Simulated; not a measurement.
# P_B in BP (F-43m), charge 0, part 2 of 2

Wanted: the geometry of P_B at charge 0 in BP (F-43m), and the states that it brings. We take a cell of 64 host atoms with 1 B taken out and 1 P put in.

Plane-wave PAW DFT, LDA; relaxation and single points of a defect supercell.

So far: The starting structure; Geometry, LDA.

### Step 3. Levels and charges at this geometry

Level of this step: plane-wave PAW DFT, LDA; single point of a neutral defect supercell on the structure relaxed with LDA.

Defect states can disperse in a cell of this size, so the energy is taken again at a 2×2×2 shifted mesh, on the relaxed structure. This run also reports how far each state near the gap is spread.

The sampling is now a 2×2×2 shifted mesh.

q0.point/input.yaml reads:

```yaml
crystal:
  checkpoint: "../q0.relax_smeared.run"
  host: checkpoint
basis:
  ecutwfc: 420
  xc_grid: 2
hamiltonian:
  xc: lda
kpoints:
  mp_grid: { grid: [2, 2, 2], shift: [0.5, 0.5, 0.5] }
scf:
  occupations: { method: fermi_dirac, width: 0.01 }
  max_iter: 100
output:
  forces: true
  eigenvalues: true
  charged_corrections:
    epsilon: 9.31
    static_epsilon: 9.42
    defect_position: [0.5, 0.5, 0.5]
  eigenstates: { localisation: true }
  populations: true
  band_densities: [{ bands: [v1, v1] }, { bands: [c1, c1] }]
  write_density: true
  write_potential: true
  volumetric_format: npy
  elf: true
checkpoint:
  write: "../q0.point.run"
  compress: false
  write_wavefunctions: false
  write_every: 100000
```

On the command line:

```
> dft run input.yaml --threads 4 --pin off --max-ram 9420MiB --backend cpu --events-out ev --progress --plain --runs-dir out
```

Numbers of over 12 decimals in the logs are rounded to 6 here.

Output:

```text
[...]
Warning: the atoms were moved onto the symmetric positions of the space group found under crystal.symmetry.tolerance 1.0e-5 (fractional; [...]
Warning: at least one further symmetry operation maps every atom of the structure, as the run holds it, onto an atom to within 2.17e-5 (fractional), and is not used: no operation is sought that the atoms, as the run holds them, miss by more than 2.00e-5, [...]
crystal.checkpoint: the structure is that of <dir>, a `relax` run, at its step 6: its result, under lda at a charge of 0 e; 64 atoms read, 0 with a starting moment; no density is read with it (checkpoint.read); crystal.structure_sha256 for this input is
[...]
Crystal: 64 atoms, lattice volume = 724.535 Å³
Basis set: ecut = 420 eV, 14147 PW (Γ), exchange–correlation on 128×128×128 points (8 copies of the dense FFT grid, shifted against one another)
Bands: 193, of which v1, the nominal top of the filled ones, is band 129 counted from 1 (128 counted from 0)
Symmetry: 2 space group operations
[...]
k-points: 3 of 8 (time reversal used)
[...]
SCF iter   1: F=—  HF=-28625.238166 eV  |F-HF|=—  |Δ(HF+E_count)|=         —  Δρ=6.76e-3  dr2=3.98e-1  ethr=1.77e-3  ⟨swp⟩=8.0  Hψ=2937  notcnv=0  defer=76
[...]
SCF iter   7: F=-28625.113322 eV  HF=-28625.113322 eV  |F-HF|=1.41e-8  |Δ(HF+E_count)|=   7.95e-8  Δρ=1.47e-6  dr2=2.30e-8  ethr=3.88e-11  ⟨swp⟩=21.0  Hψ=5272  notcnv=0
SCF 1 converged in 7 iterations: F = -28625.113322 eV  dr2 = 2.30e-8
[...]
SCF converged after 7 iterations
Free energy (F): -28625.113322 eV
[...]
Internal energy: -28625.113322 eV  (E = F + TS)
E sigma→0 (E₀):  -28625.113322 eV
Fermi energy:    10.906016 eV
[...]
--- Forces (eV/Å), atoms counted from 1 ---
  atom   1  B      0.00014551    -0.00024727    -0.00014551
  atom   2  B     -0.00267596    -0.02365920     0.02294600
  [... 5 atoms left out ...]
  atom   8  P      0.19509930     0.19574517    -0.19509930
  [... 18 atoms left out ...]
  atom  27  B     -0.03456239     0.03467029     0.05420213
  [... 3 atoms left out ...]
  atom  31  P      0.19494562    -0.19605365     0.19387452
  [... 10 atoms left out ...]
  atom  42  B     -0.05420213     0.03467029     0.03456239
  [... 1 atom left out ...]
  atom  44  B      0.03481449    -0.05236783     0.03462649
  [... 1 atom left out ...]
  atom  46  P     -0.19387452    -0.19605365    -0.19494562
  [... 6 atoms left out ...]
  atom  53  P     -0.19638231     0.19675883     0.19638231
  [... 3 atoms left out ...]
  atom  57  P      0.00022198     0.00003556    -0.00022198
  atom  58  B      0.05325648     0.03508955    -0.03532666
  atom  59  B      0.03532666     0.03508955    -0.05325648
  [... 5 atoms left out ...]
  max |Σ_I F_I| component: 1.86e-6 eV/Å
--- Band table (eV) ---
[...]
[... further k-points left out ...]
--- Löwdin populations: 64 sites ---
  site symbol       q [e]
     0      B      3.7181
     1      B      3.7095
  [... 5 atoms left out ...]
     7      P      4.2923
  [... 18 atoms left out ...]
    26      B      3.7260
  [... 3 atoms left out ...]
    30      P      4.2923
  [... 10 atoms left out ...]
    41      B      3.7260
  [... 1 atom left out ...]
    43      B      3.7260
  [... 1 atom left out ...]
    45      P      4.2923
  [... 6 atoms left out ...]
    52      P      4.2923
  [... 3 atoms left out ...]
    56      P      4.8449
    57      B      3.7260
    58      B      3.7260
  [... 5 atoms left out ...]
  spilling = 0.009194 (of n_electrons = 258.000000)
--- Band densities, each state counted as filled ---
  window                                       electrons  max residual (eV)  cut levels
  bands: [v1, v1]                               2.000000             2.5e-9           0
  bands: [c1, c1]                               2.000000             6.3e-5           3
```

Run time: 52 s. Hardware: 4 threads of Arm Neoverse N1, shared host; peak memory 2 GiB.

Under LDA at a 2×2×2 shifted mesh the largest force component on this structure is 0.20 eV/Å, so it isn't at rest in these settings.

From eigenstates.tsv, first k-point; energies on the run's zero. The participation number counts the atoms that a state is spread over, of 64; bands count from 0.

```
spin  band  energy (eV)  occupation  participation  largest share on  share
both   123        8.431        2.00           55.1                B1   0.03
both   124        8.431        2.00           55.1                B1   0.03
both   125        8.452        2.00           53.8                B9   0.03
both   126        9.143        2.00           62.9                B9   0.02
both   127        9.143        2.00           62.9               B17   0.02
both   128       10.689        2.00           34.9               P57   0.07
both   129       11.130        0.00           52.7               P57   0.06
both   130       11.130        0.00           52.7               P57   0.06
both   131       11.487        0.00           45.1                P8   0.07
both   132       11.548        0.00           50.2               P57   0.06
both   133       11.548        0.00           50.2               P57   0.06
```

Under LDA at the first k-point of a 2×2×2 shifted mesh, the highest filled state is spread over 35 of 64 atoms, and the lowest empty one, 0.44 eV above it, is spread over 53 of 64 atoms.

Löwdin populations of the atoms near the centre, and their excess over far atoms of the same element, which can also hold differences between inequivalent host sites (the log counts sites from 0):

```csv
atom,distance from the centre (Å),electrons,excess
P57,0.00,4.845,0.625
P46,2.20,4.292,0.072
P31,2.20,4.292,0.072
P53,2.21,4.292,0.072
P8,2.21,4.292,0.072
B59,3.21,3.726,0.009
B42,3.21,3.726,0.009
B58,3.21,3.726,0.009
```

Smooth density of the highest filled band in the ac plane at fractional y = 0.500, through the centre, with atoms of B and P within 0.45 Å of it.

Ten steps, logarithmic in the rise over the least value, from '0' (0.02 × 1e-2 Å⁻³) to '9' (3.27 × 1e-2 Å⁻³), each cell a mean:
```
7753233201566663012321467
6643333211355542123343456
4344544332223322233455434
1245554433210013344455531
2345554443332233444455432
3334443444444444443344433
2233443455544455554344332
0123444566543356665443320
1123344566545545665433211
5432234555689875555432234
6641134445899996444421356
6651034435997897444420356
6641134435898997444420356
5541234555799986555431245
3322344565567765665433223
0023344566543346665443210
1223444566544455655444321
2334443455544445543344333
2344543444433334444455433
1345554443221123344455532
2345554333211112334455432
5544443322344432223444445
7653233211466653112332467
7762122201566663012321467
```
Columns run along a (9.0 Å), rows up along c (9.0 Å). Atoms in or near the plane, at fractional coordinates: B at (0.00, 0.00), B at (0.25, 0.25), B at (0.00, 0.50), B at (0.25, 0.75), B at (0.50, 0.00), B at (0.75, 0.25), P at (0.50, 0.50), B at (0.75, 0.75).

Smooth density of the lowest empty band in the ac plane at fractional y = 0.500, through the centre, with atoms of B and P within 0.45 Å of it.

Ten steps, logarithmic in the rise over the least value, from '_' (0.05 × 1e-2 Å⁻³) to '@' (1.03 × 1e-2 Å⁻³), each cell a mean:
```
..::==**##########**++--..::==**############++--..
--==++**##########**++==--====**############**==--
++****##****************++****************##****++
######****######******########******####****######
######**##%%%%##****##########****##%%%%##****####
######**##%%####**++####%%%%##****######%%##**####
######**##%%####****##%%%%%%%%##****####%%##**####
######****##******##%%%%%%%%%%##******##******####
**********++++**##%%%%@@@@@@@@%%%%****++++********
++++++****######%%%%@@@@@@@@@@@@%%%%######****++++
==--++**####%%%%%%@@@@@@@@@@@@@@%%%%%%######**====
__::==**##%%%%%%%%@@@@@@**%%@@@@@@%%%%%%####++--..
::--==**####%%%%%%@@@@@@%%@@@@@@@@%%%%%%####++==::
====++**######%%%%@@@@@@@@@@@@@@%%%%########**++==
**************####%%@@@@@@@@@@@@%%##**************
######********++**##%%%%%%%%%%%%##**++********####
######**######******##%%%%%%%%##****######****####
######**##%%####****##%%%%%%##****######%%##**####
######**##%%%%##**++####%%%%##****##%%%%%%##**####
######****######****##########******######**######
****##**************************************##****
==++****##########**++++==++++****##########**++==
::--++**##########**++--::--==**############**==::
__::==**##########**++==__::==**############++--..
```
Columns run along a (9.0 Å), rows up along c (9.0 Å). Atoms in or near the plane, at fractional coordinates: B at (0.00, 0.00), B at (0.25, 0.25), B at (0.00, 0.50), B at (0.25, 0.75), B at (0.50, 0.00), B at (0.75, 0.25), P at (0.50, 0.50), B at (0.75, 0.75).

Valence density in the ac plane at fractional y = 0.500, through the centre, with atoms of B and P within 0.45 Å of it. It is the smooth field of the valence electrons, not physical close to the nuclei.

Values in e/Å³, 13 rows by 16 columns, each cell a mean:
```
0.64 0.50 0.24 0.12 0.10 0.18 0.40 0.63 0.63 0.50 0.24 0.11 0.10 0.18 0.39 0.64
0.30 0.32 0.33 0.33 0.31 0.32 0.32 0.30 0.30 0.32 0.32 0.32 0.32 0.34 0.33 0.31
0.09 0.18 0.42 0.66 0.64 0.50 0.23 0.11 0.09 0.17 0.39 0.65 0.64 0.53 0.24 0.11
0.08 0.16 0.41 0.65 0.62 0.49 0.19 0.08 0.07 0.14 0.36 0.64 0.62 0.54 0.23 0.09
0.23 0.28 0.35 0.38 0.36 0.30 0.24 0.24 0.24 0.24 0.28 0.35 0.38 0.37 0.30 0.24
0.60 0.47 0.25 0.14 0.11 0.17 0.40 0.61 0.58 0.52 0.22 0.12 0.12 0.20 0.38 0.59
0.58 0.53 0.21 0.09 0.06 0.14 0.48 0.48 0.32 0.60 0.22 0.07 0.07 0.15 0.40 0.65
0.51 0.42 0.28 0.18 0.15 0.19 0.35 0.55 0.56 0.44 0.23 0.16 0.16 0.24 0.37 0.49
0.16 0.23 0.37 0.49 0.49 0.36 0.22 0.16 0.16 0.19 0.30 0.46 0.51 0.43 0.28 0.18
0.07 0.15 0.42 0.65 0.60 0.51 0.20 0.08 0.06 0.14 0.38 0.65 0.59 0.56 0.22 0.09
0.12 0.21 0.41 0.60 0.61 0.46 0.25 0.14 0.12 0.20 0.38 0.59 0.62 0.49 0.26 0.14
0.41 0.38 0.30 0.24 0.22 0.27 0.35 0.40 0.41 0.37 0.30 0.23 0.23 0.28 0.35 0.41
0.61 0.53 0.22 0.09 0.08 0.16 0.40 0.64 0.61 0.53 0.22 0.09 0.08 0.16 0.40 0.66
```
Columns run along a (9.0 Å), rows up along c (9.0 Å). Atoms in or near the plane, at fractional coordinates: B at (0.00, 0.00), B at (0.25, 0.25), B at (0.00, 0.50), B at (0.25, 0.75), B at (0.50, 0.00), B at (0.75, 0.25), P at (0.50, 0.50), B at (0.75, 0.75).

From the caveats of place-levels on the LDA run of this state at a 2×2×2 shifted mesh, each cut to its opening words:

- charge 0: its alignment with the host at atomic sites is doubtful: the mean over the far sites moves by -0.0993 eV from their farther parts to their nearer, more than [...]

### Step 4. Summary of results

```yaml
charge: 0
total_moment: none, the run has no spin polarisation
energy_gained_in_the_first_finished_relaxation_of_this_state_as_set_up: 4.11 eV, from the randomly displaced start
largest_displacement_from_the_ideal_sites: 0.26 Å
neighbours_of_p57: P 2.20, P 2.20, P 2.20, P 2.20, B 3.21, B 3.21, B 3.21, B 3.21, B 3.21, B 3.21, B 3.21, B 3.21, B 3.21, B 3.21 Å
move_of_p57_off_its_site: 0.00 Å
highest_filled_state_at_the_first_k_point: spread over 35 of 64 atoms
lowest_empty_state_at_the_first_k_point: 0.44 eV above it, spread over 53 of 64 atoms
```

What this shows: At charge 0 the cell relaxes by 4.11 eV from its start (a figure that depends in part on that start) in its first finished relaxation; after the last one (LDA) atoms stand up to 0.26 Å from the ideal sites; at the first k-point the highest filled state is spread over 35 of 64 atoms and the lowest empty one lies 0.44 eV above it. place-levels (LDA) holds charge 0 at 0 μB (lowest) and 2 μB (0.33 eV over the lowest), and puts (+1/0) at 0.88 eV above the valence top, with a gap of 1.14 eV. The energy fell by 4.115 eV from the randomly displaced start; against the sites as typed, P53 ends farthest off, by 0.26 Å, once the mean shift is taken out. Limits: the images are only 9.0 Å apart; LDA makes the gap too small and tends to spread out bound carriers; force components of up to 0.20 eV/Å remain in a run at the final settings.

[Logs are printed without paths, hosts, clocks, repeated set-up lines and the standing remarks that a program may print on its own settings, such as how far it seeks lower states.]

[Hosts, paths, dates, database ids (printed as entryN), source tags and the programs' standing remarks are cut or masked in the printed files.]

[A defect's name tells the site on which it was built; relaxed atoms can leave that site.]

[For some hosts the program warned that the k-mesh of the response run may be too coarse for force constants and the static dielectric constant; such warnings are not shown here.]
